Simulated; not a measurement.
# The vacancy V_O in SrO (Fm-3m) at charge +1, part 2 of 2

Wanted: the geometry of V_O at charge +1 in SrO (Fm-3m), and the states that it brings. We take a cell of 64 host atoms with 1 O taken out.

Plane-wave PAW DFT, r2SCAN; relaxation and single points of a defect supercell at fixed charge in a uniform background.

So far: The starting structure; Relaxing the atoms, r2SCAN.

## (3) Single point on the relaxed structure

Level of this step: plane-wave PAW DFT, r2SCAN; single point of a charged defect supercell on the structure relaxed with r2SCAN; PAW set soft_1.

The relaxed structure is kept and the sampling changed to a 2×2×2 shifted mesh. This run also reports how far each state near the gap is spread, and the spin density at the nuclei.

The sampling is now a 2×2×2 shifted mesh.

The input, qp1_M1.point/input.yaml:

```yaml
crystal:
  checkpoint: "../qp1_M1.relax.run"
  host: checkpoint
total_charge: 1
basis:
  ecutwfc: 500
  xc_grid: 2
hamiltonian:
  xc: r2scan
  pseudopotentials: { kind: paw, paw: { folder: soft_1 } }
kpoints:
  mp_grid: { grid: [2, 2, 2], shift: [0.5, 0.5, 0.5] }
magnetization:
  spin_polarized: true
  initial_magnetization: 1
  spin_locking: { lock_magnetization: hard }
scf:
  occupations: { method: fermi_dirac, width: 0.01 }
  max_iter: 60
output:
  forces: true
  eigenvalues: true
  charged_corrections:
    epsilon: 3.86
    static_epsilon: 21.43
    defect_position: [0.5, 0.5, 0.5]
  eigenstates: { localisation: true }
  populations: true
  efg: {}
  band_densities: [{ bands: [v1, v1] }, { bands: [c1, c1] }]
  write_density: true
  write_potential: true
  volumetric_format: npy
checkpoint:
  read: "../qp1_M1.relax.run"
  write: "../qp1_M1.point.run"
  compress: false
  write_wavefunctions: false
  write_every: 100000
```

On the command line:

```
$ dft run input.yaml --threads 4 --pin off --max-ram 15073MiB --backend cpu --events-out ev --progress --plain --runs-dir out
```

Numbers of over 12 decimals in the logs are rounded to 6 here.

The log of the run:

```text
[...]
crystal.checkpoint: the structure is that of <dir>, a `relax` run, at its step 4: its result, under r2scan at a charge of 1 e; 63 atoms read, 0 with a starting moment; crystal.structure_sha256 for this input is
Sr: output.efg is read without spin–orbit coupling, which moves field gradients at and beside such atoms by some per cent and up to a factor of two; PAW files take it under magnetization.noncollinear and magnetization.spin_orbit
[...]
Crystal: 63 atoms, lattice volume = 1099.279 Å³
Basis set: ecut = 500 eV, 28017 PW (Γ), exchange–correlation on 160×160×160 points (8 copies of the dense FFT grid, shifted against one another)
Bands: 316, of which v1, the nominal top of the filled ones, is band 253 counted from 1 (252 counted from 0)
Symmetry: 1 space group operations
[...]
k-points: 4 of 8 (time reversal used)
[...]
Stability of the state it starts from, as read at its close in the collinear treatment: not read, because the mixer in use, unlike msr1, does not test its closes by its own steps (another_mixer); its run was given moments
Starting moments: Σ|m| = 1 μB on 63 of 63 sites; this step starts from the density that it was given
[...]
SCF iter   6: F=-131504.235702 eV  HF=-131504.235702 eV  |F-HF|=3.26e-9  |Δ(HF+E_count)|=   1.56e-8  Δρ=3.60e-7 (↑3.45e-7 ↓3.60e-7)  dr2=2.74e-9  dr2_τ=7.95e-11  dr2_m=3.13e-10  M=1.000 μB ∫|m|=1.032 μB  ethr=1.98e-11  ⟨swp⟩=7.8  Hψ=14923  notcnv=0
SCF 1 converged in 6 iterations: F = -131504.235702 eV  dr2 = 2.74e-9
[...]
this state was not tested for a lower state beside it, because the mixer in use, unlike msr1, does not test its closes by its own steps (another_mixer; see scf.mixing.algorithm and scf.lower_state_search)
SCF converged after 6 iterations
Magnetization: 1.0000 μB (253.0000 up, 252.0000 down)
Absolute magnetization: 1.0302 μB (∫|ρ↑−ρ↓|, with the PAW one-centre terms)
[...]
Per-site moments (μB) at R_I (Å): [(-1.4633178557526054e-6, 1.059803), (-1.4655044330636082e-6, 1.059847), (-1.4649787423392836e-6, 1.059979), [... 60 left out ...]
Free energy (F): -131504.235702 eV
[...]
Internal energy: -131504.235702 eV  (E = F + TS)
E sigma→0 (E₀):  -131504.235702 eV
Fermi energy:    10.070541 (↑ 10.483193, ↓ 9.102157) eV
[...]
--- Forces (eV/Å), atoms counted from 1 ---
  atom   1  Sr     0.00230884     0.00099863    -0.00007401
  atom   2  Sr     0.00177178     0.00069928    -0.00133682
  [... 13 atoms left out ...]
  atom  16  O      0.00196464     0.00100620    -0.00080600
  [... 6 atoms left out ...]
  atom  23  O      0.00235110     0.00069061     0.00041885
  [... 3 atoms left out ...]
  atom  27  Sr    -0.00025113     0.00225580     0.00171427
  [... 3 atoms left out ...]
  atom  31  O      0.00063212     0.00112089     0.00059797
  atom  32  O      0.00118485     0.00126130    -0.00014639
  [... 9 atoms left out ...]
  atom  42  Sr     0.00333836    -0.00078890     0.00157867
  [... 6 atoms left out ...]
  atom  49  Sr     0.00322993     0.00191548    -0.00301274
  [... 7 atoms left out ...]
  atom  57  Sr    -0.00025481    -0.00069249     0.00069063
  atom  58  Sr    -0.00027088     0.00236407    -0.00215906
  atom  59  Sr     0.00352080    -0.00198485    -0.00268004
  [... 4 atoms left out ...]
  max |Σ_I F_I| component: 1.05e-1 eV/Å
--- PAW observables at the nuclei: V_zz in 10²¹ V/m², potentials from the cell's mean, atoms counted from 1 ---
  [... 30 lines on atoms farther from the defect left out ...]
  atom  16  O  V_zz =    +0.416338   η = 0.6827   by run symmetry: allowed
            electrostatic potential = -625.858155 V   contact ρ = 2155.815933 e/Å³   contact ρ_s (e/Å³): all electrons +0.026146, valence +0.032236
  [... 12 lines on atoms farther from the defect left out ...]
  atom  23  O  V_zz =    +0.415431   η = 0.6806   by run symmetry: allowed
[...]
atom  27  Sr V_zz =    +6.832819   η = 0.0002   by run symmetry: allowed
[...]
atom  31  O  V_zz =    +0.419422   η = 0.6946   by run symmetry: allowed
[...]
atom  32  O  V_zz =    +0.418523   η = 0.6935   by run symmetry: allowed
[...]
atom  42  Sr V_zz =    +6.835040   η = 0.0015   by run symmetry: allowed
[...]
atom  49  Sr V_zz =    +6.837084   η = 0.0006   by run symmetry: allowed
[...]
atom  57  Sr V_zz =    +6.840167   η = 0.0006   by run symmetry: allowed
[...]
atom  58  Sr V_zz =    +6.837443   η = 0.0014   by run symmetry: allowed
[...]
atom  59  Sr V_zz =    +6.837577   η = 0.0005   by run symmetry: allowed
[...]
--- Charged-cell corrections in eV (Makov–Payne, q = +1.000 e, ε = 3.860 of the electrons, 21.430 with the ions) ---
[...]
E_corr1          = +0.512787  (monopole, q²α_M/2εL)
  F Makov-Payne    = n/a  (the rows are of the electrons' constant alone; dft place-levels tells what screens the charge)
[...]
--- Band table (eV; the first three rows and the last of 8) ---
[...]
[... further k-points left out ...]
--- Löwdin populations: 63 sites ---
  site symbol       q [e]    m [muB]
     0     Sr      8.3330     0.0009
     1     Sr      8.3330     0.0009
  [... 13 atoms left out ...]
    15      O      7.3750     0.0065
  [... 6 atoms left out ...]
    22      O      7.3750     0.0065
  [... 3 atoms left out ...]
    26     Sr      8.3916     0.0849
  [... 3 atoms left out ...]
    30      O      7.3749     0.0065
    31      O      7.3749     0.0065
  [... 9 atoms left out ...]
    41     Sr      8.3916     0.0849
  [... 6 atoms left out ...]
    48     Sr      8.3917     0.0850
  [... 7 atoms left out ...]
    56     Sr      8.3916     0.0849
    57     Sr      8.3916     0.0849
    58     Sr      8.3916     0.0849
  [... 4 atoms left out ...]
  spilling = 0.018623 (of n_electrons = 505.000000)
--- Band densities, each state counted as filled ---
  window                                       electrons  max residual (eV)  cut levels
  bands: [v1, v1]                    1.000000 + 1.000000             2.1e-4           0
  bands: [c1, c1]                    1.000000 + 1.000000             1.5e-4           0
```

Run time: 5.8 min. Hardware: 4 threads of Arm Neoverse V2, shared host; peak memory 8.3 GiB; 22 min of CPU time.

Under r2SCAN at a 2×2×2 shifted mesh the largest force component on this structure is 0.00 eV/Å.

States next to the filling edge at the first k-point, on the run's own zero (eigenstates.tsv). The participation number counts the atoms that a state is spread over, of 63; bands count from 0.

```tsv
spin	band	energy (eV)	occupation	participation	largest share on	share
down	246	7.255	1.00	22.0	O22	0.07
down	247	7.256	1.00	26.3	O5	0.06
down	248	7.256	1.00	26.3	O5	0.06
down	249	7.298	1.00	22.3	O22	0.06
down	250	7.327	1.00	23.5	O6	0.07
down	251	7.327	1.00	23.5	O8	0.06
down	252	10.870	0.00	9.1	Sr27	0.13
down	253	11.725	0.00	56.1	Sr27	0.03
down	254	11.762	0.00	57.9	Sr49	0.02
down	255	11.762	0.00	57.9	Sr27	0.02
down	256	12.276	0.00	55.5	Sr49	0.03
up	247	7.254	1.00	25.6	O5	0.07
up	248	7.254	1.00	25.6	O5	0.07
up	249	7.296	1.00	21.8	O22	0.06
up	250	7.325	1.00	23.5	O6	0.07
up	251	7.325	1.00	23.5	O8	0.06
up	252	9.271	1.00	8.6	Sr27	0.14
up	253	11.695	0.00	52.8	Sr27	0.03
up	254	11.751	0.00	57.2	Sr49	0.03
up	255	11.751	0.00	57.2	Sr27	0.03
up	256	12.227	0.00	51.9	Sr27	0.03
up	257	12.245	0.00	51.1	Sr49	0.04
```

Under r2SCAN at the first k-point of a 2×2×2 shifted mesh, the highest filled state is spin up, spread over 9 of 63 atoms, and the lowest empty one, 1.60 eV above it, is spin down, spread over 9 of 63 atoms.

Valence electrons by atom (Löwdin), nearest atoms first, with the excess over far atoms of the same element, which can also hold differences between inequivalent host sites (the log counts sites from 0):

```tsv
atom	distance from the centre (Å)	electrons	excess
Sr27	2.69	8.392	0.059
Sr42	2.70	8.392	0.059
Sr57	2.70	8.392	0.059
Sr49	2.70	8.392	0.059
Sr58	2.71	8.392	0.059
Sr59	2.71	8.392	0.059
O16	3.62	7.375	0.002
O31	3.62	7.375	0.001
```

The atoms' spheres hold 0.19 of the 1 μB, none over 0.02 μB.

Isotropic hyperfine couplings from the contact spin densities (Fermi contact term with core polarisation, no dipolar part), the largest:

```tsv
atom	isotope	distance from the centre (Å)	contact spin density (e/Å³)	A (MHz)
Sr49	87Sr	2.70	1.50	-43.2
Sr59	87Sr	2.71	1.50	-43.2
Sr58	87Sr	2.71	1.50	-43.2
Sr42	87Sr	2.70	1.50	-43.2
Sr57	87Sr	2.70	1.50	-43.2
Sr27	87Sr	2.69	1.50	-43.2
O53	17O	5.16	0.0963	-8.7
O45	17O	5.16	0.0963	-8.7
O29	17O	5.15	0.0962	-8.6
O31	17O	3.62	0.0262	-2.4
```

Spin density in the ac plane at fractional y = 0.500, through the centre, with atoms of Sr and O within 0.45 Å of it.

Ten even steps from '0' (0.000 e/Å³) to '9' (0.072 e/Å³), each cell a mean:
```
00000000000000320000000000000
00000000000000000000000000000
00000000000000000000000000000
00000000000000210000000000000
00000000000000210000000000000
00000000000000000000000000000
00000001100001110000010000000
00000000000000000000000000000
00000000000122332100000000000
00000000001245665320000000000
00000000001468887531010000000
22001301102579998641010220003
11001201102478998631010110001
00000000001357776420000000000
00000000000234544210000000000
00000000000011111100000000000
00000000000000000000000000000
00000001100001111000010000000
00000000000000000000000000000
00000000000001320000000000000
00000000000000100000000000000
00000000000000000000000000000
00000000000000110000000000000
00000000000000210000000000000
```
Columns run along a (10.3 Å), rows up along c (10.3 Å). Atoms in or near the plane, at fractional coordinates: Sr at (0.00, 0.25), Sr at (0.25, 0.00), O at (0.00, 0.00), O at (0.25, 0.25), Sr at (0.00, 0.75), Sr at (0.24, 0.50), O at (0.00, 0.50), O at (0.25, 0.75), Sr at (0.50, 0.24), Sr at (0.75, 0.00), O at (0.50, 0.00), O at (0.75, 0.25), Sr at (0.50, 0.76), Sr at (0.76, 0.50) and more.

Valence density in the ac plane at fractional y = 0.500, through the centre, with atoms of Sr and O within 0.45 Å of it. It is the smooth field of the valence electrons, not physical close to the nuclei.

Values in e/Å³, 13 rows by 16 columns, each cell a mean:
```
2.8 0.5 0.4 1.8 2.0 0.7 0.2 1.8 2.8 0.5 0.3 1.7 2.0 0.8 0.3 1.8
0.3 0.1 0.1 0.3 0.3 0.1 0.1 0.4 0.5 0.1 0.1 0.2 0.3 0.1 0.1 0.3
2.0 0.8 0.2 1.7 2.7 0.5 0.4 2.0 2.1 0.9 0.3 1.8 2.6 0.4 0.4 1.8
2.2 0.9 0.3 2.7 4.4 0.7 0.4 1.9 2.1 0.8 0.3 2.9 4.2 0.6 0.5 2.0
0.5 0.2 0.1 0.3 0.4 0.1 0.1 0.2 0.3 0.1 0.1 0.3 0.4 0.1 0.1 0.4
1.4 0.3 0.4 1.5 1.4 0.3 0.1 0.1 0.1 0.1 0.1 1.0 1.7 0.7 0.2 1.0
5.2 0.8 0.8 2.3 2.3 0.8 0.1 0.1 0.1 0.1 0.3 2.1 2.2 1.5 0.4 3.4
0.7 0.2 0.2 0.9 0.9 0.2 0.0 0.1 0.1 0.0 0.1 0.6 1.1 0.4 0.1 0.5
0.9 0.3 0.1 0.5 0.7 0.2 0.1 0.5 0.7 0.2 0.1 0.5 0.7 0.2 0.1 0.7
2.2 1.1 0.3 3.2 5.3 0.8 0.5 2.2 2.2 1.0 0.4 3.5 5.1 0.7 0.5 2.2
1.7 0.5 0.2 0.9 1.4 0.3 0.3 1.6 1.9 0.6 0.2 1.0 1.4 0.3 0.3 1.3
0.4 0.1 0.1 0.4 0.5 0.2 0.1 0.3 0.4 0.1 0.1 0.4 0.5 0.2 0.1 0.3
4.2 0.6 0.5 2.1 2.2 0.9 0.3 2.7 4.2 0.6 0.4 2.0 2.2 1.0 0.3 2.7
```
Columns run along a (10.3 Å), rows up along c (10.3 Å). Atoms in or near the plane, at fractional coordinates: Sr at (0.00, 0.25), Sr at (0.25, 0.00), O at (0.00, 0.00), O at (0.25, 0.25), Sr at (0.00, 0.75), Sr at (0.24, 0.50), O at (0.00, 0.50), O at (0.25, 0.75), Sr at (0.50, 0.24), Sr at (0.75, 0.00), O at (0.50, 0.00), O at (0.75, 0.25), Sr at (0.50, 0.76), Sr at (0.76, 0.50) and more.

Electrostatic potential energy in the ac plane at fractional y = 0.500, through the centre, with atoms of Sr and O within 0.45 Å of it. With pseudopotentials it is smooth inside the atoms' cores, unlike the true potential.

Ten even steps from '0' (-142 eV) to '9' (12 eV), each cell a mean:
```
78999720279998779998511489997
99999976799999999999877899999
99999999999999999999999999999
89999999999998889999999999998
36899998899985236999988999974
02799976799972004899877899950
13899987799985237999877899962
78999999999998889999999999987
99999999999999999999999999999
99999998999999999999998999999
89999744689999999999853589998
67998500279999999999600179987
78999610389999999999620379997
99999877899999999999876799999
99999999999999999999999999999
89999999999999999999999999999
46899988899997668999988999985
02799976799983005899876899950
03799987799983005899877899961
67999999999997558999999999987
99999999999999999999999999999
99999998999999999999988999999
89999853589999889999744699998
67999610169997678998400289987
```
Columns run along a (10.3 Å; values clipped at the 3rd and 97th percentile), rows up along c (10.3 Å). Atoms in or near the plane, at fractional coordinates: Sr at (0.00, 0.25), Sr at (0.25, 0.00), O at (0.00, 0.00), O at (0.25, 0.25), Sr at (0.00, 0.75), Sr at (0.24, 0.50), O at (0.00, 0.50), O at (0.25, 0.75), Sr at (0.50, 0.24), Sr at (0.75, 0.00), O at (0.50, 0.00), O at (0.75, 0.25), Sr at (0.50, 0.76), Sr at (0.76, 0.50) and more.

From the caveats of place-levels on the r2SCAN run of this state at a 2×2×2 shifted mesh, each cut to its opening words:

- charge +1 (1 μB): flagged: stability check not made

## (4) What came out

* charge: +1
* total moment: 1.00 μB, locked in the input
* energy gained in the first finished relaxation of this state as set up: 1.15 eV, from the randomly displaced start
* largest displacement from the ideal sites: 0.12 Å
* atoms nearest to the centre: Sr 2.69, Sr 2.70, Sr 2.70, Sr 2.70, Sr 2.71, Sr 2.71 Å
* correction by place-levels, image charge and alignment (r2SCAN): 0.03 eV
* highest filled state at the first k-point: spin up, spread over 9 of 63 atoms
* lowest empty state at the first k-point: 1.60 eV above it, spin down, spread over 9 of 63 atoms
* largest contact hyperfine coupling: -43 MHz (87Sr, Sr49)

What this shows: At charge +1 the cell relaxes by 1.15 eV from its start (a figure that depends in part on that start) in its first finished relaxation; after the last one (r2SCAN) atoms stand up to 0.12 Å from the ideal sites; at the first k-point the highest filled state is spread over 9 of 63 atoms and the lowest empty one lies 1.60 eV above it. place-levels (r2SCAN) holds charge +1 at 1 μB, and puts (+2/+1) at 1.57 eV and (+1/0) at 3.26 eV above the valence top, with a gap of 3.80 eV. The energy fell by 1.153 eV from the randomly displaced start; against the sites as typed, Sr27 ends farthest off, by 0.12 Å, once the mean shift is taken out. Against a neutral run at the same places, place-levels reads the difference in charge as narrow (0.15 Å where it is widest against the cell, wide from 1.79 Å); the carrier so read can be that of either run. Limits: r2SCAN makes the gap too small and tends to spread out bound carriers.

[Logs are printed without paths, hosts, clocks, repeated set-up lines and the standing remarks that a program may print on its own settings, such as how far it seeks lower states.]

[Hosts, paths, dates, database ids (printed as entryN), source tags and the programs' standing remarks are cut or masked in the printed files.]

[A defect's name tells the site on which it was built; relaxed atoms can leave that site.]

[For some hosts the program warned that the k-mesh of the response run may be too coarse for force constants and the static dielectric constant; such warnings are not shown here.]
